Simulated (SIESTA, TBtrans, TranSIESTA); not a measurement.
# 1,7-heptanediamine between two Au chains: electron transport, part 2 of 6

The experiment to be met: break-junction conductances of alkanediamines with 2 to 8 carbon atoms on gold decay with β = 0.91 ± 0.03 per methylene group (Single-molecule circuits with well-defined molecular conductance (2006), arXiv cond-mat/0603281). Aim: the current through 1,7-heptanediamine between two Au chains as the bias grows, with the potential solved under bias. The current runs along the third cell vector; the first and last atoms are layers of the leads.

SIESTA 5.4.2, TranSIESTA 5.4.2 and TBtrans 5.4.2; PBE, numerical atomic orbitals (DZP), PseudoDojo norm-conserving files converted to PSML; Green functions with half-infinite leads (the session's first sound run).

So far. Step 2 (Bulk run of the lead): SIESTA lists orbital radii in bohr. The longest on the lead's atoms, 6.13 bohr, is 3.24 Å, so two such orbitals overlap up to 6.49 Å; the nearest atoms of layers two apart are 10.40 Å apart. The projectors of the pseudopotentials let the Hamiltonian reach a little farther than the overlap.

**3. Self-consistent junction, 0 V**

This step: PBE, numerical atomic orbitals (DZP), PseudoDojo norm-conserving files converted to PSML; open system by non-equilibrium Green functions (TranSIESTA 5.4.2).

Now the junction itself. A periodic cycle gives a start, then the density is found from Green functions with open boundaries, summed on a complex contour that starts below the deepest valence shell.

DEV.fdf

```
SystemLabel DEV
NumberOfAtoms 37
NumberOfSpecies 4
%block ChemicalSpeciesLabel
  1 79 Au
  2 1 H
  3 7 N
  4 6 C
%endblock ChemicalSpeciesLabel
LatticeConstant 1.0 Ang
%block LatticeVectors
  10.609207 0.000000 0.000000
  0.000000 10.901549 0.000000
  0.000000 0.000000 36.694415
%endblock LatticeVectors
AtomicCoordinatesFormat Ang
%block AtomicCoordinatesAndAtomicSpecies
  5.304603 5.450774 1.300000 1
  5.304603 5.450774 3.900000 1
  5.304603 5.450774 6.500000 1
  5.304603 5.450774 9.100000 1
  5.304603 5.450774 11.700000 1
  6.297013 4.248689 12.539692 2
  4.991410 3.711702 13.356658 2
  5.729062 4.414882 13.369390 3
  7.012154 3.250004 14.544499 2
  7.357228 4.985526 14.547891 2
  6.551450 4.243836 14.561093 4
  5.702728 4.412083 15.820213 4
  5.234779 5.404705 15.822530 2
  4.891596 3.672938 15.824030 2
  7.359207 4.984150 17.084077 2
  6.549040 4.244782 17.084078 4
  7.016552 3.252577 17.084200 2
  4.892454 3.673131 18.347207 2
  5.702703 4.412372 18.347208 4
  5.235272 5.404585 18.347208 2
  7.016552 3.252575 19.610214 2
  6.549038 4.244781 19.610337 4
  7.359205 4.984149 19.610341 2
  4.891596 3.672930 20.870384 2
  5.234773 5.404698 20.871885 2
  5.702725 4.412078 20.874202 4
  6.551446 4.243832 22.133323 4
  7.357225 4.985522 22.146523 2
  7.012150 3.250000 22.149919 2
  5.729059 4.414881 23.325025 3
  4.991403 3.711704 23.337756 2
  6.297008 4.248685 24.154724 2
  5.304603 5.450774 24.994415 1
  5.304603 5.450774 27.594415 1
  5.304603 5.450774 30.194415 1
  5.304603 5.450774 32.794415 1
  5.304603 5.450774 35.394415 1
%endblock AtomicCoordinatesAndAtomicSpecies
XC.Functional GGA
XC.Authors PBE
PAO.BasisSize DZP
PAO.EnergyShift 0.01 Ry
PAO.SplitNorm 0.15
Mesh.Cutoff 300 Ry
ElectronicTemperature 300 K
Spin non-polarized
MaxSCFIterations 200
SCF.MustConverge true
SCF.DM.Tolerance 0.002
SCF.H.Tolerance 0.03 eV
TS.SCF.DM.Tolerance 0.0001
TS.SCF.H.Tolerance 2.205e-04 Ry
SCF.Mixer.Method Pulay
SCF.Mixer.Weight 0.1
SCF.Mixer.History 10
WriteMullikenPop 1
%block kgrid.MonkhorstPack
  1 0 0 0.0
  0 1 0 0.0
  0 0 5 0.0
%endblock kgrid.MonkhorstPack
%block TS.Elecs
  Left
  Right
%endblock TS.Elecs
%block TS.Elec.Left
  HS ELEC.TSHS
  DM-init bulk
  chemical-potential Left
  semi-inf-direction -A3
  electrode-position 1
  bulk true
  Eta 0.0001 eV
  Out-of-core true
  tbt.Out-of-core false
%endblock TS.Elec.Left
%block TS.Elec.Right
  HS ELEC.TSHS
  DM-init bulk
  chemical-potential Right
  semi-inf-direction +A3
  electrode-position end -1
  bulk true
  Eta 0.0001 eV
  Out-of-core true
  tbt.Out-of-core false
%endblock TS.Elec.Right
%block TS.ChemPots
  Left
  Right
%endblock TS.ChemPots
%block TS.ChemPot.Left
  mu V/2
  contour.eq
    begin
      C-Left
      T-Left
    end
%endblock TS.ChemPot.Left
%block TS.Contour.C-Left
  part circle
  from -130.0 eV + V/2 to -10 kT + V/2
  points 40
  method g-legendre
%endblock TS.Contour.C-Left
%block TS.Contour.T-Left
  part tail
  from prev to inf
  points 10
  method g-fermi
%endblock TS.Contour.T-Left
%block TS.ChemPot.Right
  mu -V/2
  contour.eq
    begin
      C-Right
      T-Right
    end
%endblock TS.ChemPot.Right
%block TS.Contour.C-Right
  part circle
  from -130.0 eV - V/2 to -10 kT - V/2
  points 40
  method g-legendre
%endblock TS.Contour.C-Right
%block TS.Contour.T-Right
  part tail
  from prev to inf
  points 10
  method g-fermi
%endblock TS.Contour.T-Right
TS.Elecs.Neglect.Principal true
TS.Contours.Eq.Pole 2.5 eV
%block TS.Contours.nEq
  neq
%endblock TS.Contours.nEq
%block TS.Contour.nEq.neq
  part line
  from -|V|/2 - 5 kT to |V|/2 + 5 kT
  delta 0.02 eV
  method mid-rule
%endblock TS.Contour.nEq.neq
SaveElectrostaticPotential true
DM.UseSaveDM true
SolutionMethod transiesta
TS.Voltage 0 eV
TS.SCF.dQ.Converge false
TS.Contours.nEq.Eta 0.005 eV
```

Started as:

```sh
OMP_NUM_THREADS=1 mpirun -n 4 siesta DEV.fdf > main.scf0.out
```

The program printed:

```text
[set-up: chosen lines alone; mixer, timer, moment and ruler lines and repeats of a warning are left out throughout]
                           *  WELCOME TO SIESTA  *
reinit: Reading from file DEV.fdf
reinit: System Label: DEV
Semicore shell(s) with  8 electrons included in the valence for Au
# WARNING: This information might be incomplete!
siesta: System type = chain
initatomlists: Number of atoms, orbitals, and projectors:     37   397   412
redata: Spin configuration                          = none
redata: Mesh Cutoff                                 =   300.0000 Ry
redata: Max. number of SCF Iter                     =      200
Total number of electrons:   246.000000
siesta: k-grid: Number of k-points = 3
ts: Voltage                                         =    0.0000 Volts
ts: Electronic temperature                          =  300.000000 K
ts: Solution method                                 =    BTD
ts:           >> Electrodes <<
ts: >> Left
ts:   Semi-infinite direction for electrode         = negative wrt. E3
ts:   Chemical shift                                =    0.000000 eV
ts:   Electronic temperature                        =  300.000000 K
ts:   Bulk H, S in electrode region                 =    T
ts: >> Right
ts:   Semi-infinite direction for electrode         = positive wrt. E3
ts:   Chemical shift                                =    0.000000 eV
ts:   Electronic temperature                        =  300.000000 K
ts:   Bulk H, S in electrode region                 =    T
ts:            >> Residual contour <<
ts:    Number of poles                              =   16
ts:          >> Equilibrium contour <<
 Left principal cell is perfect!
 Right principal cell is perfect!
Attempting to read DM, EDM from TSDE file... Failed...
Attempting to read DM from file... Failed...
transiesta: Initialization run using siesta
InitMesh: MESH = 120 x 120 x 384 = 5529600
InitMesh: Mesh cutoff (required, used) =   300.000   302.667 Ry
[...]
iscf     Eharris(eV)        E_KS(eV)     FreeEng(eV)     dDmax    Ef(eV) dHmax(eV)
   scf:    1   -42097.913988   -42218.501677   -42218.521240  2.896130 -1.171681 21.748541
   scf:    2   -42265.336252   -42250.802045   -42250.859729  0.575416 -2.260177 24.972250
   scf:    3   -42274.539316   -42266.227959   -42266.299947  0.306836 -2.834808 11.777992
   scf:    4   -42292.915726   -42284.899817   -42284.917014  1.276109 -4.722227  4.284854
   scf:    5   -42286.096206   -42285.666541   -42285.668969  0.211453 -5.047261  1.797479
   scf:    6   -42285.955845   -42285.833802   -42285.837744  0.050210 -5.107661  0.736554
   scf:    7   -42285.896525   -42285.869724   -42285.877996  0.026279 -5.071192  0.561897
   scf:    8   -42285.919764   -42285.904402   -42285.918814  0.036838 -5.089345  0.078540
   scf:    9   -42285.906691   -42285.906346   -42285.918792  0.012906 -5.103948  0.124055
   scf:   10   -42285.905700   -42285.906509   -42285.920554  0.010286 -5.092080  0.057206
   scf:   11   -42285.906093   -42285.906339   -42285.920731  0.003145 -5.090870  0.055228
   scf:   12   -42285.907104   -42285.906789   -42285.920827  0.003726 -5.097265  0.020294
   scf:   13   -42285.905634   -42285.906248   -42285.920929  0.002946 -5.095645  0.012238
   scf:   14   -42285.905308   -42285.905788   -42285.920925  0.001535 -5.095359  0.018908
SCF Convergence by DM+H criterion
max |DM_out - DM_in|         :     0.0015350751
max |H_out - H_in|      (eV) :     0.0189080253
SCF cycle converged after 14 iterations
[...]
*  WELCOME TO TRANSIESTA  *
[...]
transiesta: Initializing bulk DM in electrodes.
[...]
transiesta: Charge distribution, target =    246.00000
Total charge                  [Q]  :    245.82743
Device                        [D]  :    131.48938
Left                          [E1] :    56.55665
Left                 / device [C1] :     0.39070
Right                         [E2] :    56.55665
Right                / device [C2] :     0.39070
Other                         [O]  :      0.44335
Excess charge                [dQ]  : -1.72573E-01
ts-q:         D        E1        C1        E2        C2         dQ
ts-q:   131.623    56.557     0.414    56.557     0.414  0.706E-02
[...]
iscf     Eharris(eV)        E_KS(eV)     FreeEng(eV)     dDmax    Ef(eV) dHmax(eV)
ts-scf:    1   -49681.282667   -49679.277444   -49679.277444  0.051444 -5.095359  0.853698
ts-q:   131.496    56.557     0.413    56.557     0.413 -0.120E+00
ts-scf:    2   -49677.799437   -49678.591173   -49678.591173  0.030659 -5.095359  0.444536
ts-q:   131.413    56.557     0.414    56.557     0.414 -0.203E+00
ts-scf:    3   -49677.608928   -49678.134092   -49678.134092  0.020978 -5.095359  0.304312
ts-q:   131.455    56.557     0.411    56.557     0.411 -0.167E+00
ts-scf:    4   -49678.572441   -49678.345714   -49678.345714  0.019686 -5.095359  0.313367
ts-q:   131.432    56.557     0.412    56.557     0.412 -0.188E+00
ts-scf:    5   -49678.121836   -49678.242066   -49678.242066  0.006578 -5.095359  0.165248
ts-q:   131.383    56.557     0.416    56.557     0.416 -0.228E+00
ts-scf:    6   -49678.041644   -49678.160277   -49678.160277  0.017321 -5.095359  0.259097
ts-q:   131.424    56.557     0.414    56.557     0.414 -0.191E+00
ts-scf:    7   -49678.545014   -49678.340010   -49678.340010  0.012163 -5.095359  0.043528
ts-q:   131.425    56.557     0.414    56.557     0.414 -0.190E+00
ts-scf:    8   -49678.347481   -49678.343462   -49678.343462  0.000234 -5.095359  0.047330
ts-q:   131.418    56.557     0.414    56.557     0.414 -0.197E+00
ts-scf:    9   -49678.225315   -49678.287257   -49678.287257  0.003114 -5.095359  0.011560
ts-q:   131.419    56.557     0.414    56.557     0.414 -0.196E+00
ts-scf:   10   -49678.309004   -49678.297536   -49678.297536  0.000521 -5.095359  0.005264
ts-q:   131.419    56.557     0.414    56.557     0.414 -0.195E+00
ts-scf:   11   -49678.300733   -49678.299064   -49678.299064  0.000067 -5.095359  0.006760
ts-q:   131.419    56.557     0.414    56.557     0.414 -0.196E+00
ts-scf:   12   -49678.289577   -49678.294639   -49678.294639  0.000248 -5.095359  0.000609
ts-q:   131.419    56.557     0.414    56.557     0.414 -0.196E+00
ts-scf:   13   -49678.293552   -49678.294122   -49678.294122  0.000023 -5.095359  0.001252
SCF Convergence by DM+H criterion
max |DM_out - DM_in|         :     0.0000234103
max |H_out - H_in|      (eV) :     0.0012518596
     Q(TS) - Q(dev)          :    -0.1964107520
SCF cycle converged after 13 iterations
[...]
siesta: E_KS(eV) =           -42285.7700
[...]
Max    3.298406    constrained
[...]
Max    3.298406    constrained
[...]
transiesta: Charge distribution, target =    246.00000
Total charge                  [Q]  :    245.80359
Device                        [D]  :    131.41854
Left                          [E1] :    56.55665
Left                 / device [C1] :     0.41420
Right                         [E2] :    56.55665
Right                / device [C2] :     0.41420
Other                         [O]  :      0.44335
Excess charge                [dQ]  : -1.96411E-01
[...]
siesta: Final energy (eV):
siesta:  Band Struct. =   -7310.602303
siesta:       Kinetic =   13104.075168
siesta:       Hartree =   36486.806501
siesta:         Edftu =       0.000000
siesta:       Eso     =       0.000000
siesta:    Ext. field =       0.000000
siesta:         Exch. =   -7376.690675
siesta:         Corr. =    -462.977579
siesta:     Bulk bias =       0.000000
siesta:   Exch.-corr. =   -7839.668254
siesta:  Ion-electron =  -87444.091633
siesta:       Ion-ion =    3407.108260
siesta:       Ekinion =       0.000000
siesta: D3 dispersion =       0.000000
siesta:         Total =  -42285.769958
ts:         E-dN  =       0.000000
ts:     Band Stru =   -3427.877127
ts:       Kinetic =    6116.276064
ts:      Ion-elec =  -87848.816693
ts:         Total =  -49678.294122
siesta:         Fermi =      -5.095359
[...]
WARNING: BASIS_ENTHALPY and BASIS_HARRIS_ENTHALPY files are deprecated. They will be removed in future releases.
[...]
dhscf: Vacuum level (max, mean) =    0.077206   -0.638444 eV
[...]
Job completed
Job completed
```

The job ended after 62 s (4 MPI ranks of Arm Neoverse N1, shared host; peak memory 1.5 GiB).

Numbers from this step:

```
orbitals                         : 397
excess charge of the open region : -0.196 e
```

The open region is not held to a fixed charge; it ends 0.20 electron under neutrality, which is much: levels can be shifted. The largest force on an atom between the electrode layers and over 3 Å from them is 4.4 eV/Å, so this geometry lies far from its minimum at this level.

**4. T(E) at 0 V**

This step: PBE, numerical atomic orbitals (DZP), PseudoDojo norm-conserving files converted to PSML; open system by non-equilibrium Green functions (TBtrans 5.4.2).

With the Hamiltonian fixed, the transmission follows on an energy grid along the real axis; no further self-consistency is needed.

TBT.fdf

```
TS.Voltage 0 eV
%block TBT.k
  1 0 0 0.0
  0 1 0 0.0
  0 0 1 0.0
%endblock TBT.k
%block TBT.Contour.line
  from -2.0125 eV to 2.0125 eV
  delta 0.025 eV
  method mid-rule
%endblock TBT.Contour.line
TBT.T.Bulk true
TBT.DOS.Gf true
TBT.T.Eig 3
TBT.Elecs.Eta 0.0001 eV
TBT.DOS.A true
TBT.Current.Orb true
%include DEV.fdf
```

Started as:

```sh
OMP_NUM_THREADS=1 mpirun -n 4 tbtrans TBT.fdf > main.tbt0.out
```

The program printed:

```text
[set-up: chosen lines alone; mixer, timer, moment and ruler lines and repeats of a warning are left out throughout]
                           *  WELCOME TO TBtrans  *
reinit: Reading from file TBT.fdf
reinit: System Label: DEV
tbt: Number of transport k-points = 1
tbt: Electronic temperature (reference)             =  300.0000 K
tbt: No applied bias
tbt:           >> Electrodes <<
tbt: >> Left
tbt:   Chemical shift                               =    0.000000 eV
tbt:   Electronic temperature                       =  300.000000 K
tbt:   Electrode self-energy imaginary Eta          =  0.1000E-03 eV
tbt: >> Right
tbt:   Chemical shift                               =    0.000000 eV
tbt:   Electronic temperature                       =  300.000000 K
tbt:   Electrode self-energy imaginary Eta          =  0.1000E-03 eV
ts:              >> TBtrans contour <<
 Left principal cell is perfect!
 Right principal cell is perfect!
Region (31): [A]-device
  [ 4 -- 34 ]
  [ 1 -- 3 ]
  [ 4 -- 5 ]
  [ 35 -- 37 ]
  [ 33 -- 34 ]
Region (5): [TRI] device region
tbt: [memory] sum of electrode and sparse: 2.434 MB
tbt: Estimated file size of DEV.TBT.nc: 25.601 MB
[...]
Currents (ensure entire Fermi function window):
Left -> Right, V [V] / I [A]:  0.00000     V /  0.00000     A
Left -> Right, V [V] / P [W]:  0.00000     V /  0.00000     W
```

Run time: 3.3 s. Hardware: 4 MPI ranks; peak memory 0.23 GiB.

This step gave:

```
transmission at the Fermi level : 7.54e-5
open channels of the lead       : 0.9996
conductance                     : 7.67e-5 G₀
thermopower                     : 10.05 μV/K
```

One spin. Transmission against energy, zero at the Fermi level:

energy (eV), log10 transmission and a bar from the least value:
```
   -2.000       -1.9 #############################
   -1.950       -1.8 ##############################
   -1.800       -2.2 ##########################
   -1.600       -2.8 #####################
   -1.400       -3.1 ##################
   -1.200       -3.4 ################
   -1.000       -3.6 ##############
   -0.800       -3.7 #############
   -0.600       -3.8 ############
   -0.400       -3.9 ###########
   -0.200       -4.1 #########
    0.000       -4.1 #########
    0.200       -4.3 ########
    0.400       -4.4 #######
    0.600       -4.5 #####
    0.800       -4.6 ####
    1.000       -4.7 ####
    1.200       -4.8 ###
    1.400       -4.9 ##
    1.600       -4.9 #
    1.800       -5.0 #
    2.000       -5.1
```

Mulliken DOS an atom, one spin over height of the atomic layer and energy from the Fermi level.

log10 of the mean of each cell in states/eV. Values, 12 rows by 15 columns:
```
-1.2 -1.1 -2.5 -2.1 -2.7 -4.1 -3.9 -4.2 -3.9 -4.1 -2.7 -2.1 -2.5 -1.1 -1.2
-1.3 -1.1 -2.4 -2.1 -2.7 -4.1 -3.9 -4.2 -3.9 -4.1 -2.7 -2.1 -2.4 -1.1 -1.3
-1.3 -1.0 -2.4 -2.0 -2.7 -4.0 -3.9 -4.2 -3.9 -4.0 -2.7 -2.0 -2.4 -1.0 -1.3
-1.4 -1.0 -2.3 -2.0 -2.6 -3.9 -3.9 -4.1 -3.9 -3.9 -2.6 -2.0 -2.3 -1.0 -1.4
-1.3 -0.9 -2.3 -1.9 -2.6 -3.8 -3.8 -4.0 -3.8 -3.8 -2.6 -1.9 -2.3 -0.9 -1.3
-0.9 -0.8 -2.3 -1.8 -2.5 -3.7 -3.7 -3.9 -3.7 -3.7 -2.5 -1.8 -2.3 -0.8 -0.9
 0.2 -0.6 -2.3 -1.8 -2.5 -3.5 -3.7 -3.9 -3.7 -3.5 -2.5 -1.8 -2.3 -0.6  0.2
 0.3 -0.5 -2.2 -1.8 -2.5 -3.4 -3.6 -3.8 -3.6 -3.4 -2.5 -1.8 -2.2 -0.5  0.3
 0.7 -0.5 -2.1 -1.7 -2.4 -3.3 -3.5 -3.7 -3.5 -3.3 -2.4 -1.7 -2.1 -0.5  0.7
 0.2 -0.4 -2.0 -1.9 -2.5 -3.2 -3.4 -3.5 -3.4 -3.2 -2.5 -1.9 -2.0 -0.4  0.2
-0.1 -0.3 -1.8 -1.8 -2.6 -2.9 -3.2 -3.3 -3.2 -2.9 -2.6 -1.8 -1.8 -0.3 -0.1
-0.3  0.1 -1.3 -1.0 -1.8 -2.3 -2.7 -2.8 -2.7 -2.3 -1.8 -1.0 -1.3  0.1 -0.3
```
Columns: height of the atomic layer (Å) from 9.1 to 27.6 (not evenly spaced); rows upwards: energy from the Fermi level (eV) from -2 to 2.

One spin. Table of open channels of the lead by energy, zero at the Fermi level:

| energy (eV) | open channels of the lead |
| --- | --- |
| -2.000 | 3.00 |
| -1.900 | 3.00 |
| -1.800 | 3.00 |
| -1.700 | 3.00 |
| -1.600 | 3.00 |
| -1.500 | 3.00 |
| -1.400 | 3.00 |
| -1.300 | 3.00 |
| -1.200 | 3.00 |
| -1.100 | 4.99 |
| -1.000 | 5.99 |
| -0.900 | 5.99 |
| -0.800 | 5.99 |
| -0.700 | 4.00 |
| -0.600 | 4.00 |
| -0.500 | 4.00 |
| -0.400 | 4.00 |
| -0.300 | 4.00 |
| -0.200 | 4.00 |
| -0.100 | 3.00 |
| 0.000 | 1.000 |
| 0.100 | 1.000 |
| 0.200 | 1.000 |
| 0.300 | 1.000 |
| 0.400 | 1.000 |
| 0.500 | 1.000 |
| 0.600 | 1.000 |
| 0.700 | 1.000 |
| 0.800 | 1.000 |
| 0.900 | 1.000 |
| 1.000 | 1.000 |
| 1.100 | 1.000 |
| 1.200 | 1.000 |
| 1.300 | 1.000 |
| 1.400 | 1.000 |
| 1.500 | 1.000 |
| 1.600 | 1.000 |
| 1.700 | 1.000 |
| 1.800 | 1.000 |
| 1.900 | 1.000 |
| 2.000 | 1.000 |

Table of eigenchannel transmission, channel 1 by energy, zero at the Fermi level:

| energy (eV) | eigenchannel transmission, channel 1 |
| --- | --- |
| -2.000 | 0.0128 |
| -1.900 | 0.0129 |
| -1.800 | 0.00596 |
| -1.700 | 0.00287 |
| -1.600 | 0.00162 |
| -1.500 | 0.00104 |
| -1.400 | 7.3e-4 |
| -1.300 | 5.5e-4 |
| -1.200 | 4.4e-4 |
| -1.100 | 3.6e-4 |
| -1.000 | 2.7e-4 |
| -0.900 | 2.3e-4 |
| -0.800 | 2.1e-4 |
| -0.700 | 1.7e-4 |
| -0.600 | 1.6e-4 |
| -0.500 | 1.4e-4 |
| -0.400 | 1.3e-4 |
| -0.300 | 1.1e-4 |
| -0.200 | 8.8e-5 |
| -0.100 | 6.9e-5 |
| 0.000 | 7.5e-5 |
| 0.100 | 6.4e-5 |
| 0.200 | 5.6e-5 |
| 0.300 | 4.8e-5 |
| 0.400 | 4.2e-5 |
| 0.500 | 3.7e-5 |
| 0.600 | 3.2e-5 |
| 0.700 | 2.8e-5 |
| 0.800 | 2.5e-5 |
| 0.900 | 2.2e-5 |
| 1.000 | 2.0e-5 |
| 1.100 | 1.8e-5 |
| 1.200 | 1.6e-5 |
| 1.300 | 1.5e-5 |
| 1.400 | 1.3e-5 |
| 1.500 | 1.2e-5 |
| 1.600 | 1.1e-5 |
| 1.700 | 1.0e-5 |
| 1.800 | 9.6e-6 |
| 1.900 | 8.8e-6 |
| 2.000 | 8.2e-6 |

The conductance is 7.7e-5 G0. By hand: With G0 = 2e²/h = 77.48 µS, G = 7.7e-5 × 77.48 µS = 0.00594 µS, a resistance of 168 MΩ.

[end of part 2 of 6]

[Logs are printed without paths, hosts, clocks, repeated set-up lines and the standing remarks that a program may print on its own settings, such as how far it seeks lower states.]

[Hosts, paths, dates, database ids (printed as entryN), source tags and the programs' standing remarks are cut or masked in the printed files.]

[The hand estimate by Mott's formula is printed only where it lies within 25 % of the full integral.]
